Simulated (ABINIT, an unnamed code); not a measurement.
# Do two plane-wave codes agree on PNO (Cc)?, part 3 of 3

Wanted: a cross-check of GW on PNO (Cc) between programs and kinds of potentials.

ABINIT 10.8.3 and the unnamed code; LDA and many-body steps on it, plane waves. Known limits of the many-body steps: not at the basis limit; coarse k mesh.

So far. Step 6 (ABINIT, norm-conserving, contour deformation): Against G0W0 in ABINIT (2×2×4 mesh, 65 bands, screening to 114.3 eV, Godby-Needs plasmon pole), the gap moves by +0.002 eV. Step 7 (unnamed code, norm-conserving, Godby-Needs plasmon pole): Against G0W0 in ABINIT (2×2×4 mesh, 65 bands, screening to 114.3 eV, Godby-Needs plasmon pole), the gap moves by +0.192 eV.

## Step 8: unnamed code, PAW, contour deformation

This step: G0W0 on LDA, plane waves, PAW.

Input file input.yaml:

```yaml
crystal:
  lattice:
    - [3.278002254, -3.2861133804, 0.0]
    - [3.278002254, 3.2861133804, 0.0]
    - [-3.0285518603, 0.0, 3.4888659548]
  atoms:
    - { symbol: P, position: [0.7304096, 0.01031392, 0.00016709] }
    - { symbol: P, position: [0.01031392, 0.7304096, 0.50016709] }
    - { symbol: "N", position: [0.74286473, 0.38254462, 0.24963269] }
    - { symbol: "N", position: [0.38254462, 0.74286473, 0.74963269] }
    - { symbol: O, position: [0.88308961, 0.00077752, 0.75020022] }
    - { symbol: O, position: [0.00077752, 0.88308961, 0.25020022] }
kpoints:
  mp_grid: { grid: [2, 2, 4] }
hamiltonian:
  xc: lda
scf:
  occupations: { method: fixed }
gw:
  n_empty_bands: 49
  ecut_chi: 114.29
  qp_bands: [v2, c2]
  qp_kpoints: [[0.5, 0.5, 0.0], [0.0, 0.0, 0.0]]
  screening: { model: contour_deformation }
```

Launch:

```console
dft run input.yaml --threads 4 --pin off --max-ram 7372MiB --backend cpu --events-out ev --progress --plain --runs-dir out
```

Numbers of over 12 decimals in the logs are rounded to 6 here.

The program printed:

```text
[...]
Crystal: 6 atoms, lattice volume = 75.163 Å³
Basis set: ecut = 420 eV, 1455 PW (Γ)
Bands: 22, of which v1, the nominal top of the filled ones, is band 16 counted from 1 (15 counted from 0)
Symmetry: 2 space group operations
[...]
k-points: 9 of 16 (time reversal used)
[...]
SCF iter   1: F=—  HF=-3312.575519 eV  |F-HF|=—  |Δ(HF+E_count)|=         —  Δρ=1.13e-2  dr2=8.61e-2  ethr=1.77e-3  ⟨swp⟩=5.9  Hψ=1057  notcnv=0  defer=35
[...]
SCF iter   7: F=-3312.550014 eV  HF=-3312.550014 eV  |F-HF|=2.61e-9  |Δ(HF+E_count)|=   3.34e-8  Δρ=4.15e-6  dr2=6.60e-9  ethr=3.13e-10  ⟨swp⟩=12.3  Hψ=955  notcnv=0
SCF 1 converged in 7 iterations: F = -3312.550014 eV  dr2 = 6.60e-9
[...]
NSCF: frozen V_eff on 9 k-points
G₀W₀ screening: q 1/9
[... further progress lines ...]
[...]
SCF converged after 7 iterations
Free energy (F): -3312.550014 eV
[...]
Internal energy: -3312.550014 eV  (E = F + TS)
E sigma→0 (E₀):  -3312.550014 eV
Fermi energy:    3.996610 eV
[...]
--- Band table (eV; the first three rows and the last of 9) ---
  k-point 0: bands = [... 12 lower, 2.0537, 2.1687, 3.4128, 3.4583, 9.0194, 9.4456, 11.4974, 12.2566, ... 2 higher]
  k-point 1: bands = [... 12 lower, 1.8748, 2.1083, 3.1985, 3.2973, 9.8493, 10.6493, 11.2643, 12.1339, ... 2 higher]
  k-point 2: bands = [... 12 lower, 1.9107, 1.9107, 3.1294, 3.1294, 11.0053, 11.0053, 12.2195, 12.2195, ... 2 higher]
  k-point 8: bands = [... 12 lower, 2.6222, 2.6222, 3.0638, 3.0638, 10.4332, 10.4332, 11.6792, 11.6792, ... 2 higher]
--- G₀W₀: contour deformation, 5 samples at zero and on the imaginary axis and 1 off it, 16 q-points, 49 empty bands' worth ---
[...]
0    15      3.4128   -22.3248     3.8702   -17.9418  0.7938     2.8976     2.9000  root
     0    16      3.4583   -22.2112     3.9056   -17.7640  0.7932     2.9140     2.9167  root
     0    17      9.0194    -8.4579    -3.6908   -14.1816  0.8339    11.0845    11.0522  root
     0    18      9.4456    -9.1920    -3.7579   -14.7036  0.8357    11.2235    11.1994  root
     6    15      3.4052   -21.5031     3.6701   -17.3355  0.7943     2.9053     2.9076  root
     6    16      3.9966   -22.5911     3.8129   -18.3550  0.7933     3.5719     3.5735  root
     6    17      9.7556    -9.9400    -4.0188   -16.2464  0.8257    12.0893    12.0433  root
     6    18     11.0023    -9.1480    -4.1373   -15.4666  0.8236    13.2288    13.1835  root
```

Wall time 6.1 s (4 threads of Arm Neoverse N1, shared host); peak memory 0.36 GiB; 22 s of CPU time.

Numbers from this step:

```
G0W0 gap on the points computed : 7.479 eV
starting gap on the mesh        : 5.023 eV
Z at the valence top            : 0.7933
Z at the conduction bottom      : 0.8339
k of the valence top            : -0.5, -0.5, 0
k of the conduction bottom      : 0, 0, 0
gap by the linearised equation  : 7.513 eV
```

Against G0W0 in ABINIT (2×2×4 mesh, 65 bands, screening to 114.3 eV, contour deformation), the gap moves by +0.282 eV.

## Step 9: unnamed code, norm-conserving, contour deformation

This step: G0W0 on LDA, plane waves, norm-conserving pseudopotentials.

Edit input.yaml of step 8 so:

```diff
@@ -16,2 +16,3 @@
   xc: lda
+  pseudopotentials: { kind: nc, accuracy: standard }
 scf:
@@ -24 +25,4 @@
   screening: { model: contour_deformation }
+  pair_densities: pseudo
+basis:
+  ecutwfc: 979.61
```

The program printed:

```text
[...]
Crystal: 6 atoms, lattice volume = 75.163 Å³
Basis set: ecut = 979.61 eV, 5209 PW (Γ)
Bands: 22, of which v1, the nominal top of the filled ones, is band 16 counted from 1 (15 counted from 0)
Symmetry: 2 space group operations
[...]
k-points: 9 of 16 (time reversal used)
[...]
0    17      9.0193    -6.9825    -3.6587   -12.3295  0.8327    10.7293    10.7076  root
     0    18      9.4440    -7.5817    -3.7611   -12.8808  0.8335    11.0003    10.9819  root
     6    15      3.3886   -20.8909     3.7400   -16.4408  0.7942     2.6738     2.6785  root
     6    16      3.9937   -21.7548     3.8871   -17.2079  0.7931     3.3301     3.3340  root
     6    17      9.7410    -7.8531    -3.9738   -13.6891  0.8241    11.6326    11.6031  root
     6    18     11.0007    -7.3229    -4.1149   -13.2712  0.8216    12.8653    12.8341  root
[key lines of the parts left out:]
SCF converged after 8 iterations
Free energy (F): -1844.055060 eV
Fermi energy:    3.993726 eV
```

Wall time 13 s (4 threads); peak memory 0.56 GiB.

Numbers from this step:

| Quantity | Value |
| --- | --- |
| G0W0 gap on the points computed | 7.374 eV |
| starting gap on the mesh | 5.026 eV |
| k of the valence top | -0.5, -0.5, 0 |
| k of the conduction bottom | 0, 0, 0 |
| gap by the linearised equation | 7.399 eV |

Against G0W0 in ABINIT (2×2×4 mesh, 65 bands, screening to 114.3 eV, contour deformation), the gap moves by +0.177 eV.

## Step 10: The runs together

Times are wall times on the hardware named with each run, good to a factor of about two. A run's time includes the screening step that it read.

| run | mesh | bands | screening cutoff (eV) | DFT gap (eV) | gap on the mesh (eV) | direct (eV) | ε∞ used | time |
| --- | --- | --- | --- | --- | --- | --- | --- | --- |
| ABINIT, norm-conserving, Godby-Needs plasmon pole | 2×2×4 | 65 | 114.3 | 5.021 | 7.195 | 7.854 | 3.24 | - |
| ABINIT, norm-conserving, contour deformation | 2×2×4 | 65 | 114.3 | 5.021 | 7.197 | 7.846 | 3.24 | - |
| unnamed code, norm-conserving, Godby-Needs plasmon pole | 2×2×4 | 65 | 114.29 | 5.026 | 7.387 | - | 3.01 | 12 s |
| unnamed code, PAW, contour deformation | 2×2×4 | 65 | 114.29 | 5.023 | 7.479 | - | 3.04 | 6.1 s |
| unnamed code, norm-conserving, contour deformation | 2×2×4 | 65 | 114.29 | 5.026 | 7.374 | - | 3.01 | 13 s |

## Step 11: Outcome

| Item | Value |
| --- | --- |
| ABINIT, norm-conserving, Godby-Needs plasmon pole | 7.195 eV |
| ABINIT, norm-conserving, contour deformation | 7.197 eV |
| unnamed code, norm-conserving, Godby-Needs plasmon pole | 7.387 eV |
| unnamed code, PAW, contour deformation | 7.479 eV |
| unnamed code, norm-conserving, contour deformation | 7.374 eV |
| known limits | not at the basis limit; coarse k mesh |

What this shows: unnamed code, norm-conserving, Godby-Needs plasmon pole lies +0.192 eV from ABINIT, norm-conserving, Godby-Needs plasmon pole; the starts differ by +0.004 eV and the shifts by +0.188 eV. The unnamed code solves the quasiparticle equation for its root while ABINIT linearises it; linearised, the unnamed code gives 7.404 eV, +0.209 eV from ABINIT. The unnamed code, PAW, contour deformation lies +0.282 eV from ABINIT, norm-conserving, contour deformation; the starts differ by +0.001 eV and the shifts by +0.280 eV. The unnamed code solves the quasiparticle equation for its root while ABINIT linearises it; linearised, the unnamed code gives 7.513 eV, +0.316 eV from ABINIT. The unnamed code, norm-conserving, contour deformation lies +0.177 eV from ABINIT, norm-conserving, contour deformation; the starts differ by +0.004 eV and the shifts by +0.172 eV. The unnamed code solves the quasiparticle equation for its root while ABINIT linearises it; linearised, the unnamed code gives 7.399 eV, +0.202 eV from ABINIT. Rows with PAW differ in potentials and in the treatment of core-valence exchange; only pairs with norm-conserving files and the same frequency model test the programs themselves. The unnamed code builds its density on the GW mesh itself and its time holds the whole chain; ABINIT read a density from a denser mesh. Bands and cutoff are finite, so the gap is not at the basis limit. The miss can reach some tenths of an eV and take either sign; the mesh is an error of its own. In the G0W0 runs levels were corrected at 2 k points alone, so a gap called «on the mesh» is the least over those, and an edge elsewhere would be missed. The 2×2×4 mesh is coarse for this cell (its supercell is 9 Å along the shortest edge). The RPA ε∞ on it, from the LDA start, is 2.74, 2.97 and 3.34; such meshes misread the long-range screening, most where the gap is narrow.

[Paths, hosts, dates, memory and timing lines, banners, echoed tables and standing remarks are left out of the program output.]

[Logs are printed without paths, hosts, clocks, repeated set-up lines and the standing remarks that a program may print on its own settings, such as how far it seeks lower states.]

[Runs of the session that timed out or met a known fault of the program may be left out.]

[Hosts, paths, dates, database ids (printed as entryN), source tags and the programs' standing remarks are cut or masked in the printed files.]

[G0W0 gaps are taken among the corrected bands and points alone; a level outside them can change the order at an edge.]

[Where the unnamed code stands beside ABINIT at settings called matched, ABINIT's density can come from a denser mesh and the files from another edition; pairs whose starting gaps differed by over 0.03 eV were left out, so agreement reads better than it is.]
